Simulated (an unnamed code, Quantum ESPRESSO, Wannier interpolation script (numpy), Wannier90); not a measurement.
# TaRu: Hall conductivities by two programs, part 2 of 2

The same cell of TaRu goes through two programs. Which numbers are robust?

unnamed code, and Quantum ESPRESSO with Wannier90; PBE, plane waves, spinors with spin–orbit coupling; Wannier interpolation.

So far, spin Hall conductivity: step 4 (interpolation on dense meshes) 543.

## Step 8: Wannier90

Level of this step: PBE plane-wave DFT on spinors with spin-orbit coupling, PseudoDojo norm-conserving fully relativistic potentials; Wannier functions (Wannier90).

The subspace is chosen for smoothness across the zone with the frozen states kept; with no localisation steps the functions are the projections of the trial orbitals on that subspace.

w.win reads:

```
num_wann = 36
num_bands = 74
exclude_bands = 1-16
dis_win_max = 62.74
dis_froz_max = 24.07
dis_num_iter = 40
dis_conv_tol = 1e-7
dis_mix_ratio = 0.8
num_iter = 0
conv_tol = 1e-6
conv_window = 4
num_print_cycles = 50
guiding_centres = true
spinors = true
spn_formatted = true
write_u_matrices = true
begin projections
f=0.500000,0.500000,0.500000:s;p;d
f=0.000000,0.000000,0.000000:s;p;d
end projections
begin unit_cell_cart
ang
 3.18700000 0.00000000 0.00000000
 0.00000000 3.18700000 0.00000000
 0.00000000 0.00000000 3.18700000
end unit_cell_cart
begin atoms_frac
Ta 0.50000000 0.50000000 0.50000000
Ru 0.00000000 0.00000000 0.00000000
end atoms_frac
mp_grid = 4 4 4
begin kpoints
 0.0000000000 0.0000000000 0.0000000000
 0.0000000000 0.0000000000 0.2500000000
 0.0000000000 0.0000000000 0.5000000000
 ... (the rest of the uniform mesh)
end kpoints
```

Run with:

```console
$ OMP_NUM_THREADS=1 mpirun -n 2 wannier90.x w > wannier90.out
```

The program printed:

```text
[excerpt: banners, tables of k-points and intermediate centres left out]
                                    SYSTEM
                                    ------
                              Lattice Vectors (Ang)
                    a_1     3.187000   0.000000   0.000000
                    a_2     0.000000   3.187000   0.000000
                    a_3     0.000000   0.000000   3.187000
                   Unit Cell Volume:      32.37026  (Ang^3)
                        Reciprocal-Space Vectors (Ang^-1)
                    b_1     1.971505   0.000000   0.000000
[...]
 All done: wannier90 exiting
```

Wannier90's subspace iteration was stopped at its cap, which is common practice; the check of the interpolation is the first test of the model.

Read from the output:

```
gauge-invariant spread : 31.41 Å²
diagonal spread        : 7.29e-4 Å²
off-diagonal spread    : 22.09 Å²
total spread           : 53.51 Å²
```

Interpolated by postw90 (geninterp) along a path through the zone, the model misses the run's bands near the Fermi energy by 17 meV r.m.s. (113 meV at most).

## Step 9: Berry-phase sums

The same sums are made on Wannier90's model.

A script takes Wannier90's subspace and gauge as they are, with no iterations of its own, and reads the exact spin matrices. Pairs of states closer than 0.02 eV are damped in the spin and orbital sums (the key broadening serves the optics alone). Meshes are rounded to multiples of the Wannier mesh, and the results are averaged over the point group, which imposes its zeros and equalities. The key l_leaves_out drops the listed p shells from the orbital operator. Vectors are given as (σ_yz, σ_zx, σ_xy). The axis is that of the majority spin, which the programs print as a positive magnetization (up less down electrons); the magnetic moment of electrons points against their spin, so papers that count along it give the other sign.

berry.in reads:

```
seed = w
model = wannier90
reduce_mesh = true
fermi_energy = 21.06867
temperature = 200
threads = 2
electrons = 13
meshes = 24 24 24  52 52 52  80 80 80
outer_window = 12.1 62.74
frozen_window = 12.1 24.07
l_leaves_out = 2 5  # p shells of the metals
broadening = 0.05
```

Run with:

```console
$ python berry.py berry.in
```

The program printed:

```text
Wannier interpolation of Berry-phase quantities

 bands 74, functions 36, k-points 64 (4 4 4), neighbours 6
 states in the outer window: 66 to 72; frozen: 16 to 22
 subspace: Omega_I = 31.4144 A^2 [...]; least singular value of the projections 5.34e-02; [...]; share on the trial orbitals 0.9747
 total spread 53.5100 A^2
   n      centre (A)                     spread (A^2)
   1    1.5935    1.5935    1.5935     2.1871
   2    1.5935    1.5935    1.5935     2.1871
   3    1.5935    1.5935    1.5935     2.2716
   4    1.5935    1.5935    1.5935     2.2716
   5    1.5935    1.5935    1.5935     2.2716
   6    1.5935    1.5935    1.5935     2.2716
[...]
sums are averaged over 96 operations of the point group (48 with time reversal)
 Fermi level of the model for 13 electrons at 200 K: 21.0868 eV (+18 meV from the typed one)
 model ready after 10 s

 anomalous Hall conductivity at the Fermi level (S/cm)
   mesh            T = 0: yz          zx          xy    |  T: yz          zx          xy       seconds   points summed
   24   24   24          0.0         0.0         0.0  |         0.0         0.0         0.0      14.8     13824
   52   52   52          0.0         0.0         0.0  |         0.0         0.0         0.0      15.3      5376
   80   80   80          0.0         0.0         0.0  |         0.0         0.0         0.0      19.1     18304
 mesh 24 24 24: spin Hall z:xy x:yz y:zx     631.0     631.0     631.0; orbital    2348.6    2348.6    2348.6; Nernst   0.000   0.000   0.000
 mesh 52 52 52: spin Hall z:xy x:yz y:zx     645.1     645.1     645.1; orbital    2356.2    2356.2    2356.2; Nernst   0.000   0.000   0.000
 mesh 80 80 80: spin Hall z:xy x:yz y:zx     624.2     624.2     624.2; orbital    2379.6    2379.6    2379.6; Nernst   0.000   0.000   0.000
 largest part removed by the averaging on the shifted mesh 24 24 24 (noise of model and mesh): ahc 0, shc 44, ohc 492

 at the Fermi level, T = 200 K: states below 12.999, density of states 3.625 /eV a cell
[...]
plasma energies xx yy zz (eV):    5.915    5.915    5.915
[...]
spin Hall conductivity ((hbar/e) S/cm); rows current, columns field
   x         0.0        0.0        0.0
             0.0        0.0      624.2
             0.0     -624.2        0.0
   y         0.0        0.0     -624.2
             0.0        0.0        0.0
           624.2        0.0        0.0
   z         0.0      624.2        0.0
          -624.2        0.0        0.0
             0.0        0.0        0.0
 orbital (atom-centred) Hall conductivity ((hbar/e) S/cm); rows current, columns field
   x         0.0        0.0        0.0
             0.0        0.0     2379.6
             0.0    -2379.6        0.0
   y         0.0        0.0    -2379.6
             0.0        0.0        0.0
          2379.6        0.0        0.0
   z         0.0     2379.6        0.0
         -2379.6        0.0        0.0
             0.0        0.0        0.0
[...]
done after 59 s
```

Run time: 59 s. Hardware: 2 threads; peak memory 0.34 GiB.

The model follows the run's bands within 1.5 eV of the Fermi energy to 17 meV r.m.s. and 113 meV at worst, inside the 50 and 400 meV that were set as limits.

On the meshes from coarse to fine the spin Hall component z:xy at 200 K reads 631, 645 and 624 (hbar/e) S/cm. The last step changes it by about 3 %.

## Step 10: The two chains compared

Potentials: norm-conserving in the unnamed code, norm-conserving in Quantum ESPRESSO (the same PseudoDojo files). Cutoffs 910 and 966 eV, self-consistent meshes 7×7×7 and 7×7×7, smearing 0.05 and 0.05 eV.

```tsv
quantity	unnamed code	Quantum ESPRESSO
spin Hall conductivity ((hbar/e) S/cm)	543	624
miss along the path near the Fermi energy, r.m.s. (eV)	0.02731	0.0168
```

The runs together, line z:xy. Spin Hall conductivity, z:xy against shift of the Fermi energy, zero at the neutral filling; values in (hbar/e) S/cm:

```tsv
shift of the Fermi energy (eV)	unnamed code	Quantum ESPRESSO
-1.50	58.5	67.2
-1.40	47.7	57.7
-1.30	48.1	58.4
-1.20	51.2	62
-1.10	55	66.3
-1.00	58.9	70.9
-0.90	62.7	76
-0.80	67	81.7
-0.65	75.6	91.7
-0.55	84.4	103
-0.45	102	120
-0.35	136	159
-0.25	255	274
-0.15	512	536
-0.05	735	785
0.00	543	624
0.05	413	506
0.15	387	517
0.25	414	480
0.35	228	256
0.45	-169	-146
0.55	-471	-457
0.65	-461	-477
0.80	39.6	47.8
0.90	190	215
1.00	285	336
1.10	309	214
1.20	40.3	-75.1
1.30	-147	-218
1.40	-336	-391
1.50	-534	-526
```

## Step 11: By hand

The volume an atom is 16.19 Å³, and its cube root, d = 2.53 Å, serves as a length scale. One conductance quantum over that length gives (e²/h)/d = 3.874×10⁻⁵ S / 2.53×10⁻⁸ cm = 1531 S/cm. The computed 624 (ħ/e) × S/cm is 0.41 of that. For a sample with a resistivity of 50 μΩ cm (σ = 2×10⁴ S/cm, a value assumed for the example) the spin Hall angle, θ = (2e/ħ) σ_s/σ, would be 2 × 624/20000 = 6.2 %; authors who leave out the factor 2 quote half of that.

## Step 12: Results

| Item | Value |
| --- | --- |
| spin Hall conductivity, the unnamed code | 543 (hbar/e) S/cm |
| spin Hall conductivity, Quantum ESPRESSO | 624 (hbar/e) S/cm |

The spin Hall conductivities, 543 and 624, differ by 13 % of the larger. Along the transition series the intrinsic spin Hall conductivity tends to be negative up to about seven s and d electrons an atom and positive beyond, following the sign of L·S. This crystal has 6.5, near the change of sign. Over the scan the two curves (z:xy) lie furthest apart at a shift of 1.15 eV (198 against 44.1), which is 20 % of the larger curve's peak. Both models are summed by one script on like meshes, so this tests the states and the Wannier functions, not the sum. The spin operators differ too: projected for the unnamed code, exact for Quantum ESPRESSO. postw90, at 0 K, on coarse meshes and at the typed Fermi energy, gives a spin Hall component z:xy of 588 on 12×12×12; sums at 0 K on such meshes scatter, so these are rough checks. The orbital Hall values in the logs, 2424 and 2380, use the same shells but different trial orbitals. Only the intrinsic part is computed; wherever there are carriers, scattering adds side-jump and skew parts of either sign. The typed moments were lost or fell under 0.15 μB, so the values are those of a state taken as non-magnetic.

[Logs and program files are shortened in this print: banners, set-up blocks, solver, clock and traceback lines can be left out without a mark of their own.]

[Logs are printed without paths, hosts, clocks, repeated set-up lines and the standing remarks that a program may print on its own settings, such as how far it seeks lower states.]

[Hosts, paths, dates, database ids (printed as entryN), source tags and the programs' standing remarks are cut or masked in the printed files.]

[Where a cell is said to come from a database of computed structures, the database is the Materials Project.]

[Lattice constants of own cells that a recipe calls measured were typed without a cited source.]

[This study's Quantum ESPRESSO runs used version 7.5.]
